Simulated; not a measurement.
**The self-interstitial Li_i (6-fold void) in BaLiF3 (Pm-3m) at charge −1**

Wanted: the geometry of Li_i (6-fold void) at charge −1 in BaLiF3 (Pm-3m), and the states that it brings. We take a cell of 80 host atoms with 1 Li put in.

Program: an electronic-structure code. Level of theory: plane-wave PAW DFT, PBEsol; relaxation and single points of a defect supercell at fixed charge in a uniform background. Results are calculated unless marked as measured.

## Step 1: The structure

The cell holds 81 atoms: 16 Ba, 17 Li and 48 F. Cell: a = 11.197 Å, b = 11.197 Å, c = 11.197 Å, α = 60.0°, β = 60.0°, γ = 60.0°. It derives from BaLiF3 (space group Pm-3m). Nearest the centre at fractional (0.625, 0.375, 0.625): Li81 at 0.00 Å, F55 at 1.98 Å, F76 at 1.98 Å, F58 at 1.98 Å, Ba71 at 1.98 Å, F77 at 1.98 Å, Ba52 at 1.98 Å, Li14 at 2.80 Å. The cell carries charge −1.

Structure file:

```xyz
81
Lattice="0.0000 7.9172 7.9172 7.9172 0.0000 7.9172 7.9172 7.9172 0.0000" Properties=species:S:1:pos:R:3 pbc="T T T"
Ba    0.0000    0.0000    0.0000
Ba    3.9586    3.9586    3.9586
Li    1.9793    1.9793    1.9793
Li    5.9379    5.9379    5.9379
F     3.9586    1.9793    1.9793
F     0.0000    1.9793    1.9793
F     1.9793    1.9793    0.0000
F     1.9793    1.9793    3.9586
F     1.9793    0.0000    1.9793
F     1.9793    3.9586    1.9793
Ba    3.9586    3.9586    0.0000
Ba    7.9172    7.9172    3.9586
Li    5.9379    5.9379    1.9793
Li    9.8965    9.8965    5.9379
F     7.9172    5.9379    1.9793
F     3.9586    5.9379    1.9793
F     5.9379    5.9379    0.0000
F     5.9379    5.9379    3.9586
F     5.9379    3.9586    1.9793
F     5.9379    7.9172    1.9793
Ba    3.9586    0.0000    3.9586
Ba    7.9172    3.9586    7.9172
Li    5.9379    1.9793    5.9379
Li    9.8965    5.9379    9.8965
F     7.9172    1.9793    5.9379
F     3.9586    1.9793    5.9379
F     5.9379    1.9793    3.9586
F     5.9379    1.9793    7.9172
F     5.9379    0.0000    5.9379
F     5.9379    3.9586    5.9379
Ba    7.9172    3.9586    3.9586
Ba   11.8758    7.9172    7.9172
Li    9.8965    5.9379    5.9379
Li   13.8551    9.8965    9.8965
F    11.8758    5.9379    5.9379
F     7.9172    5.9379    5.9379
F     9.8965    5.9379    3.9586
F     9.8965    5.9379    7.9172
F     9.8965    3.9586    5.9379
F     9.8965    7.9172    5.9379
Ba    0.0000    3.9586    3.9586
Ba    3.9586    7.9172    7.9172
Li    1.9793    5.9379    5.9379
Li    5.9379    9.8965    9.8965
F     3.9586    5.9379    5.9379
F     0.0000    5.9379    5.9379
F     1.9793    5.9379    3.9586
F     1.9793    5.9379    7.9172
F     1.9793    3.9586    5.9379
F     1.9793    7.9172    5.9379
Ba    3.9586    7.9172    3.9586
Ba    7.9172   11.8758    7.9172
Li    5.9379    9.8965    5.9379
Li    9.8965   13.8551    9.8965
F     7.9172    9.8965    5.9379
F     3.9586    9.8965    5.9379
F     5.9379    9.8965    3.9586
F     5.9379    9.8965    7.9172
F     5.9379    7.9172    5.9379
F     5.9379   11.8758    5.9379
Ba    3.9586    3.9586    7.9172
Ba    7.9172    7.9172   11.8758
Li    5.9379    5.9379    9.8965
Li    9.8965    9.8965   13.8551
F     7.9172    5.9379    9.8965
F     3.9586    5.9379    9.8965
F     5.9379    5.9379    7.9172
F     5.9379    5.9379   11.8758
F     5.9379    3.9586    9.8965
F     5.9379    7.9172    9.8965
Ba    7.9172    7.9172    7.9172
Ba   11.8758   11.8758   11.8758
Li    9.8965    9.8965    9.8965
Li   13.8551   13.8551   13.8551
F    11.8758    9.8965    9.8965
F     7.9172    9.8965    9.8965
F     9.8965    9.8965    7.9172
F     9.8965    9.8965   11.8758
F     9.8965    7.9172    9.8965
F     9.8965   11.8758    9.8965
Li    7.9172    9.8965    7.9172
```

The host's dielectric constants go in as inputs: 2.69 for the electrons alone, 15.66 with the ions, from a response run on this crystal (DFPT, PBEsol) at that run's own cell.

The cell's shortest repeat is 11.2 Å.

The run is spin-polarised, with the moment locked to 2 μB.

## Step 2: Relaxation, PBEsol

Random displacements of about 0.05 Å break the site symmetry at the start, so that the relaxation can reach a distorted minimum if there is one. Forces are taken at one point at (¼, ¼, ¼). The cell holds 1 electron more than the neutral one, with a uniform background that keeps it neutral on the whole. The moment is locked at 2 μB to get this spin state; other moments, where tried, are runs of their own.

qm1_M2.relax/input.yaml

```yaml
crystal:
  lattice:
    - [0.0, 3.95861044, 3.95861044]
    - [3.95861044, 0.0, 3.95861044]
    - [3.95861044, 3.95861044, 0.0]
  atoms:
    - { symbol: Ba, position: [0.0, 0.0, 0.0] }
    - { symbol: Ba, position: [0.5, 0.5, 0.5] }
    - { symbol: Li, position: [0.25, 0.25, 0.25] }
    - { symbol: Li, position: [0.75, 0.75, 0.75] }
    - { symbol: F, position: [0.0, 0.5, 0.5] }
    - { symbol: F, position: [0.5, 0.0, 0.0] }
    - { symbol: F, position: [0.0, 0.0, 0.5] }
    - { symbol: F, position: [0.5, 0.5, 0.0] }
    - { symbol: F, position: [0.0, 0.5, 0.0] }
    - { symbol: F, position: [0.5, 0.0, 0.5] }
  supercell: [2, 2, 2]
  defects: [{ interstitial: { symbol: Li, position: [0.625, 0.375, 0.625] } }]
total_charge: -1
basis:
  ecutwfc: 420
  xc_grid: 2
hamiltonian:
  xc: pbesol
kpoints:
  mp_grid: { grid: [1, 1, 1], shift: [0.25, 0.25, 0.25] }
magnetization:
  spin_polarized: true
  initial_magnetization: 2
  spin_locking: { lock_magnetization: hard }
scf:
  occupations: { method: fixed }
  max_iter: 100
output:
  forces: true
  charged_corrections: { epsilon: 2.69, static_epsilon: 15.66 }
relax:
  f_tol: 0.02
  max_steps: 80
  random_displacement: { amplitude: 0.05, seed: 6850 }
checkpoint:
  write: "../qm1_M2.relax.run"
  compress: false
  write_wavefunctions: true
  write_every: 100000
```

Command:

```console
$ dft run input.yaml --threads 4 --pin off --max-ram 7536MiB --backend cpu --events-out ev --progress --plain --runs-dir out
```

Numbers of over 12 decimals in the logs are rounded to 6 here.

The program printed:

```text
[... repeated set-up lines and file paths are left out, and long positions are rounded to six places ...]
Engine: dft, x86_64-unknown-linux-gnu
Pseudopotentials: kind: paw
Pseudopotential: Ba, paw, valence charge 10, recommended cutoff 420 eV (normal), Ba.paw
Pseudopotential: Li, paw, valence charge 3, recommended cutoff 420 eV (normal), Li.paw
Pseudopotential: F, paw, valence charge 7, recommended cutoff 420 eV (normal), F.paw
Functional definition: PBEsol
  exchange = pbesol_x
  correlation = pbesol_c
Crystal: 81 atoms, lattice volume = 992.541 Å³
Basis set: ecut = 420 eV, 19579 PW (Γ), exchange–correlation on 150×150×150 points (8 copies of the dense FFT grid, shifted against one another)
Bands: 356, of which v1, the nominal top of the filled ones, is band 274 counted from 1 (273 counted from 0)
Symmetry: 1 space group operations
k-points: 1
Non-local potential: Ba, projectors of the file, l = 0: 3, l = 1: 2, l = 2: 2, l = 3: 2
Non-local potential: Li, projectors of the file, l = 0: 3, l = 1: 2, l = 2: 1
Non-local potential: F, projectors of the file, l = 0: 2, l = 1: 2, l = 2: 1
PAW form: soft (Blöchl's): semilocal exchange-correlation on the pseudo side does not see the compensation charge
PAW frozen core: Ba, regenerated for the run's functional, and the local potential with it (the file was generated under x = pbe(κ = 0.804, μ = 0.219515), c = pbe(β = 0.066725))
PAW frozen core: F, regenerated for the run's functional, and the local potential with it (the file was generated under x = pbe(κ = 0.804, μ = 0.219515), c = pbe(β = 0.066725))
PAW one-centre angular grid: Ba, 194 points (default); XC on 64 Gauss nodes
PAW one-centre angular grid: Li, 110 points (default); XC on 64 Gauss nodes
PAW one-centre angular grid: F, 110 points (default); XC on 64 Gauss nodes
Initial density: superposition of atomic densities (chi_scale 0.1, normalization cell, long waves kept (reshape's long-wave potential 0.14 eV rms))
Starting moments: Σ|m| = 2 μB on 81 of 81 sites
Initial wavefunctions: pseudopotential atomic-orbital guess
Functional: x = pbesol(κ = 0.804, μ = 0.123457), c = pbesol(β = 0.046)
SCF iter   1: F=—  HF=-135860.836964 eV  |F-HF|=—  |Δ(HF+E_count)|=         —  Δρ=7.77e-2 (↑7.77e-2 ↓7.44e-2)  dr2=2.17e2  dr2_m=1.67e-1  M=2.000 μB ∫|m|=2.045 μB  β_m=0.30  ethr=3.10e-3  ⟨swp⟩=9.0  Hψ=2660  notcnv=0  defer=156
preconditioner: auto → Resta (q_TF=auto, 2.471 Å⁻¹)  ε∞=4.3  [insulator: Δε(μ)=0.039 eV  Ē_g=14.324 eV  n_scr=258 (ndim 8)  ℏωp=25.9 eV  f_vac=0.000  ε∞_Penn≈4.3]
spin=Collinear: Resta preconditioning applied to the charge; magnetization (m = ρ↑ − ρ↓) channel mixes plain (no charge-response kernel on spin).
SCF iter   2: F=—  HF=-135813.127353 eV  |F-HF|=—  |Δ(HF+E_count)|=    4.77e1  Δρ=2.35e-2 (↑2.35e-2 ↓2.21e-2)  dr2=3.26e1  dr2_m=3.86e-2  M=2.000 μB ∫|m|=2.029 μB  β_m=0.37  ethr=3.10e-3  ⟨swp⟩=5.5  Hψ=1258  notcnv=0  defer=157
SCF iter   3: F=—  HF=-135805.497931 eV  |F-HF|=—  |Δ(HF+E_count)|=    7.63e0  Δρ=1.12e-2 (↑1.05e-2 ↓1.12e-2)  dr2=7.33e0  dr2_m=1.74e-2  M=2.000 μB ∫|m|=2.029 μB  β_m=0.68  ethr=3.10e-3  ⟨swp⟩=3.5  Hψ=1062  notcnv=0  defer=159
SCF iter   4: F=—  HF=-135802.955012 eV  |F-HF|=—  |Δ(HF+E_count)|=    2.54e0  Δρ=2.76e-3 (↑2.75e-3 ↓2.76e-3)  dr2=2.02e-1  dr2_m=6.44e-4  M=2.000 μB ∫|m|=2.149 μB  β_m=0.76  ethr=1.34e-3  ⟨swp⟩=4.5  Hψ=1189  notcnv=0  defer=159
SCF iter   5: F=—  HF=-135802.955083 eV  |F-HF|=—  |Δ(HF+E_count)|=   7.03e-5  Δρ=1.55e-3 (↑1.54e-3 ↓1.55e-3)  dr2=5.91e-2  dr2_m=1.46e-4  M=2.000 μB ∫|m|=2.157 μB  β_m=0.72  ethr=3.69e-5  ⟨swp⟩=5.5  Hψ=1178  notcnv=0  defer=160
SCF iter   6: F=—  HF=-135802.947722 eV  |F-HF|=—  |Δ(HF+E_count)|=   7.36e-3  Δρ=3.87e-4 (↑3.87e-4 ↓3.86e-4)  dr2=5.02e-3  dr2_m=3.16e-5  M=2.000 μB ∫|m|=2.163 μB  β_m=0.71  ethr=1.08e-5  ⟨swp⟩=4.5  Hψ=1052  notcnv=0  defer=160
SCF iter   7: F=—  HF=-135802.948751 eV  |F-HF|=—  |Δ(HF+E_count)|=   1.03e-3  Δρ=9.45e-5 (↑9.45e-5 ↓8.62e-5)  dr2=4.07e-4  dr2_m=3.33e-6  M=2.000 μB ∫|m|=2.167 μB  β_m=0.85  ethr=9.17e-7  ⟨swp⟩=2.0  Hψ=1207  notcnv=0  defer=160
SCF iter   8: F=—  HF=-135802.948771 eV  |F-HF|=—  |Δ(HF+E_count)|=   2.03e-5  Δρ=4.28e-5 (↑4.28e-5 ↓4.19e-5)  dr2=5.45e-5  dr2_m=8.36e-8  M=2.000 μB ∫|m|=2.167 μB  β_m=0.83  ethr=7.43e-8  ⟨swp⟩=2.5  Hψ=1090  notcnv=0  defer=160
SCF iter   9: F=—  HF=-135802.948762 eV  |F-HF|=—  |Δ(HF+E_count)|=   8.87e-6  Δρ=2.44e-5 (↑2.41e-5 ↓2.44e-5)  dr2=1.53e-5  dr2_m=4.86e-8  M=2.000 μB ∫|m|=2.167 μB  β_m=0.75  ethr=1.82e-9  ⟨swp⟩=5.0  Hψ=2189  notcnv=0
SCF iter  10: F=-135802.948759 eV  HF=-135802.948759 eV  |F-HF|=2.58e-7  |Δ(HF+E_count)|=   3.03e-6  Δρ=4.71e-6 (↑4.71e-6 ↓4.67e-6)  dr2=8.40e-7  dr2_m=9.68e-9  M=2.000 μB ∫|m|=2.167 μB  ethr=1.82e-9  ⟨swp⟩=4.0  Hψ=1820  notcnv=0
SCF 1 converged in 10 iterations: F = -135802.948759 eV  dr2 = 8.40e-7
  greatest PAW one-centre occupation: 1.001 electrons in one spin orbital (limit 2), on the Li atom at site 80 (counted from 0), in its partial waves of l = 0
relax step   1: F+E_penalty+E_count = -135802.94875871 eV  Δ(F+E_penalty+E_count) = +0.000e0 eV  max|allowed force component| = 6.940e0 eV/Å  Δτ_max = 0.0000 Å  (10 SCF iters, dr2 threshold 1.00e-5 eV, accepted)
[... the SCF cycles and remarks between the steps are left out from here to the last step ...]
relax step   2: F+E_penalty+E_count = -135805.10265758 eV  Δ(F+E_penalty+E_count) = -2.154e0 eV  max|allowed force component| = 2.859e0 eV/Å  Δτ_max = 0.1950 Å  (6 SCF iters, dr2 threshold 1.00e-4 eV, accepted)
relax step   3: F+E_penalty+E_count = -135805.92988133 eV  Δ(F+E_penalty+E_count) = -8.272e-1 eV  max|allowed force component| = 3.932e-1 eV/Å  Δτ_max = 0.1988 Å  (6 SCF iters, dr2 threshold 1.00e-4 eV, accepted)
relax step   4: F+E_penalty+E_count = -135806.19572683 eV  Δ(F+E_penalty+E_count) = -2.658e-1 eV  max|allowed force component| = 8.948e-2 eV/Å  Δτ_max = 0.0998 Å  (7 SCF iters, dr2 threshold 9.66e-6 eV, accepted)
relax step   5: F+E_penalty+E_count = -135806.20145474 eV  Δ(F+E_penalty+E_count) = -5.728e-3 eV  max|allowed force component| = 2.478e-2 eV/Å  Δτ_max = 0.0230 Å  (7 SCF iters, dr2 threshold 5.00e-7 eV, accepted)
SCF iter   1: F=—  HF=-135806.201810 eV  |F-HF|=—  |Δ(HF+E_count)|=         —  Δρ=3.54e-4 (↑3.54e-4 ↓3.26e-4)  dr2=3.43e-3  dr2_m=1.45e-5  M=2.000 μB ∫|m|=2.164 μB  β_m=0.30  ethr=6.45e-6  ⟨swp⟩=5.5  Hψ=1451  notcnv=0  defer=160
SCF iter   2: F=—  HF=-135806.201287 eV  |F-HF|=—  |Δ(HF+E_count)|=   5.22e-4  Δρ=2.45e-4 (↑2.45e-4 ↓2.27e-4)  dr2=1.71e-3  dr2_m=6.79e-6  M=2.000 μB ∫|m|=2.164 μB  β_m=0.64  ethr=6.26e-7  ⟨swp⟩=1.0  Hψ=734  notcnv=0  defer=160
SCF iter   3: F=—  HF=-135806.200805 eV  |F-HF|=—  |Δ(HF+E_count)|=   4.83e-4  Δρ=2.82e-5 (↑2.82e-5 ↓2.81e-5)  dr2=2.96e-5  dr2_m=8.95e-8  M=2.000 μB ∫|m|=2.164 μB  β_m=0.69  ethr=3.12e-7  ⟨swp⟩=2.0  Hψ=1044  notcnv=0  defer=153
SCF iter   4: F=—  HF=-135806.202006 eV  |F-HF|=—  |Δ(HF+E_count)|=   1.20e-3  Δρ=1.51e-5 (↑1.49e-5 ↓1.51e-5)  dr2=6.74e-6  dr2_m=1.45e-8  M=2.000 μB ∫|m|=2.164 μB  β_m=0.70  ethr=5.40e-9  ⟨swp⟩=2.0  Hψ=1110  notcnv=0  defer=150
SCF iter   5: F=—  HF=-135806.202005 eV  |F-HF|=—  |Δ(HF+E_count)|=   3.06e-7  Δρ=3.78e-6 (↑3.78e-6 ↓3.71e-6)  dr2=4.76e-7  dr2_m=2.24e-9  M=2.000 μB ∫|m|=2.164 μB  β_m=0.76  ethr=1.23e-9  ⟨swp⟩=2.0  Hψ=1074  notcnv=0  defer=150
SCF iter   6: F=-135806.202006 eV  HF=-135806.202006 eV  |F-HF|=9.17e-9  |Δ(HF+E_count)|=   1.17e-7  Δρ=1.08e-6 (↑1.04e-6 ↓1.08e-6)  dr2=2.92e-8  dr2_m=2.83e-10  M=2.000 μB ∫|m|=2.164 μB  ethr=1.82e-11  ⟨swp⟩=4.0  Hψ=2110  notcnv=0
SCF 6 converged in 6 iterations: F = -135806.202006 eV  dr2 = 2.92e-8
relax step   6: F+E_penalty+E_count = -135806.20200560 eV  Δ(F+E_penalty+E_count) = -5.509e-4 eV  max|allowed force component| = 1.548e-2 eV/Å  Δτ_max = 0.0139 Å  (6 SCF iters, accepted)
NSCF: frozen V_eff on 1 k-points
the band table was solved once a step of the walk had ended and its energy, with any forces and stress, was formed, with the checks that follow a solve (3206 applications of the Hamiltonian). They found nothing against the state; [...]
SCF converged after 6 iterations
Stability checked in part: among states of this total moment the steps that led to this state did not find it unstable. No probe was made; neither looks for a lower state of another moment (fixed_total_moment; see scf.lower_state_search)
Magnetization: 2.0000 μB (275.0000 up, 273.0000 down)
Absolute magnetization: 2.1849 μB (∫|ρ↑−ρ↓|, with the PAW one-centre terms)
Spin contamination: 0.0015 ħ² per cell (⟨S²⟩ above its minimum at these occupations)
Per-site moments (μB) at R_I (Å): [(0.050604, 1.127306), (0.027908, 1.135134), (4.129550637773492e-7, 0.801376), [... 78 left out ...]
Free energy (F): -135806.202006 eV
Harris-Foulkes:  -135806.202006 eV  (|F-HF|=9.17e-9)
Internal energy: -135806.202006 eV  (E = F + TS)
E sigma→0 (E₀):  -135806.202006 eV
Fermi energy:    11.896048 (↑ 11.896048, ↓ 5.050860) eV
--- Per-component energies (eV) ---
  E_band       = -2308.475678
  E_kinetic    = 13067.599236
  E_local      = -30232.812572  (includes V_loc(G=0)·N_el)
  E_nonlocal   = 3916.362705
  E_hartree    = 11128.031431
  E_xc         = -6693.932036
  E_vxc        = -7363.763945  (∫ρ·V_xc dr)
  E_paw        = -91878.498126  (= ΣΔE_a)
  E_vpaw       = -3952.023585  (= ΣTr[D̂ρ^β])
  E_aug_tail   = 0.098557  (compensation charges beyond the density's cutoff)
  E_ewald      = -35117.511376
  E_core_change = 4.460177  (= ΣΔE_core)
  E_smearing   = -0.000000  (= −TS)
  E_closure    = -0.000000  (closes the sum)
  E_deformation_potential = -18.479546  (in the stress; not in F)
  Σ components = -135806.202006   (vs F -135806.202006, Δ=0.00e0)
--- Forces (eV/Å), atoms counted from 1 ---
  atom   1  Ba     0.00370061     0.00806335    -0.00008269
  atom   2  Ba     0.00283516     0.00082582    -0.00243043
  [... 11 atoms left out ...]
  atom  14  Li     0.00000805    -0.00176883    -0.00074849
  [... 29 atoms left out ...]
  atom  44  Li    -0.00103078     0.00240512     0.00015897
  [... 7 atoms left out ...]
  atom  52  Ba    -0.00428734     0.00580901     0.00929469
  [... 2 atoms left out ...]
  atom  55  F      0.00150893    -0.00308351     0.00394128
  [... 2 atoms left out ...]
  atom  58  F      0.00719977    -0.00368935    -0.00055530
  [... 12 atoms left out ...]
  atom  71  Ba    -0.00961881    -0.00302581    -0.01548246
  [... 1 atom left out ...]
  atom  73  Li    -0.00134175     0.00177643    -0.00032147
  [... 2 atoms left out ...]
  atom  76  F      0.00388069     0.00215876    -0.00155010
  atom  77  F      0.00122831     0.00205338     0.00190670
  [... 3 atoms left out ...]
  atom  81  Li    -0.00396572     0.00017097    -0.00002004
  max |Σ_I F_I| component: 1.88e-5 eV/Å
--- Charged-cell corrections in eV (Makov–Payne, q = -1.000 e, ε = 15.660) ---
  F (periodic)     = -135806.202006  (uncorrected; the corrections below are reported, never added to it)
  E_corr1          = +0.133123  (monopole, q²α_M/2εL)
  F Makov-Payne    = -135806.068882  (F + E_corr1; no measured alignment; for a localised charge, not one spread in a band: unchecked)
  no potential alignment in this run, which stands beside a crystal: run the host's input off dft write-host-input, and read the two finished runs by dft place-levels (neither reads a slab, a wire or a sheet, whose cell leaves a vacuum)
--- Band table (eV) ---
  k-point 0 ↑: bands = ["-36.7137", "-35.0801", "-35.0780", "-35.0752", [... 348 left out ...] "16.5315", "16.5373", "16.5501", "16.5582"]
  k-point 0 ↓: bands = ["-36.6962", "-35.0801", "-35.0780", "-35.0752", [... 348 left out ...] "16.6467", "16.6539", "16.6651", "16.6658"]
--- Relaxed structure (6 steps of the walk, 6 accepted, 0 SCFs on fresh bases) ---
  F+E_penalty+E_count = -135806.20200560 eV   max|allowed force component| = 1.548e-2 eV/Å
  atoms:
    - { symbol: Ba, position: [0.008520, -0.008295, 0.008515] }
    - { symbol: Ba, position: [0.249556, 0.249936, 0.249651] }
    [... 11 atoms left out ...]
    - { symbol: Li, position: [0.377157, 0.374574, 0.872926] }
    [... 29 atoms left out ...]
    - { symbol: Li, position: [0.872731, 0.374655, 0.377183] }
    [... 7 atoms left out ...]
    - { symbol: Ba, position: [0.781811, 0.218521, 0.782231] }
    [... 2 atoms left out ...]
    - { symbol: F, position: [0.506821, 0.257847, 0.741799] }
    [... 2 atoms left out ...]
    - { symbol: F, position: [0.741703, 0.257859, 0.506867] }
    [... 12 atoms left out ...]
    - { symbol: Ba, position: [0.467923, 0.531122, 0.467911] }
    [... 1 atom left out ...]
    - { symbol: Li, position: [0.624987, 0.622420, 0.625052] }
    [... 2 atoms left out ...]
    - { symbol: F, position: [0.743040, 0.491296, 0.508350] }
    - { symbol: F, position: [0.508313, 0.491248, 0.743148] }
    [... 3 atoms left out ...]
    - { symbol: Li, position: [0.624924, 0.374531, 0.625024] }
```

It took 92 s on 4 threads of Intel Xeon 6975P-C (Granite Rapids), shared host; peak memory 3.9 GiB; 5.9 min of CPU time.

Relaxation path:

| step | energy less that of the first step (eV) | largest force component (eV/Å) |
| --- | --- | --- |
| 1 | 0.0000 | 6.9400 |
| 2 | -2.1539 | 2.8595 |
| 3 | -2.9811 | 0.3932 |
| 4 | -3.2470 | 0.0895 |
| 5 | -3.2527 | 0.0248 |
| 6 | -3.2532 | 0.0155 |

The atoms that moved most (Å, from the sites as typed, ahead of the random displacement, the mean shift of all atoms taken out):

| atom | dx | dy | dz | length |
| --- | --- | --- | --- | --- |
| Ba71 | -0.005 | -0.508 | -0.004 | 0.508 |
| Ba52 | 0.008 | 0.507 | 0.006 | 0.507 |
| Ba22 | -0.005 | -0.135 | -0.005 | 0.135 |
| Ba1 | 0.004 | 0.135 | 0.005 | 0.135 |
| F48 | 0.041 | 0.125 | 0.002 | 0.132 |
| F65 | -0.002 | -0.127 | 0.033 | 0.131 |
| F38 | 0.034 | -0.126 | -0.003 | 0.131 |
| F15 | 0.001 | 0.124 | 0.041 | 0.131 |

The largest force component ends at 0.0155 eV/Å, within the tolerance of 0.02 eV/Å. The energy fell by 3.25 eV, counted from the randomly displaced start.

Neighbours of Li81 at the end:

| atom | distance (Å) |
| --- | --- |
| F55 | 1.859 |
| F58 | 1.859 |
| F77 | 1.859 |
| F76 | 1.860 |
| Ba52 | 2.487 |
| Ba71 | 2.487 |
| Li53 | 2.773 |
| Li44 | 2.775 |
| Li14 | 2.775 |
| Li73 | 2.776 |

[end of part 1 of 2]

[Logs are printed without paths, hosts, clocks, repeated set-up lines and the standing remarks that a program may print on its own settings, such as how far it seeks lower states.]

[Hosts, paths, dates, database ids (printed as entryN), source tags and the programs' standing remarks are cut or masked in the printed files.]

[A defect's name tells the site on which it was built; relaxed atoms can leave that site.]

[For some hosts the program warned that the k-mesh of the response run may be too coarse for force constants and the static dielectric constant; such warnings are not shown here.]
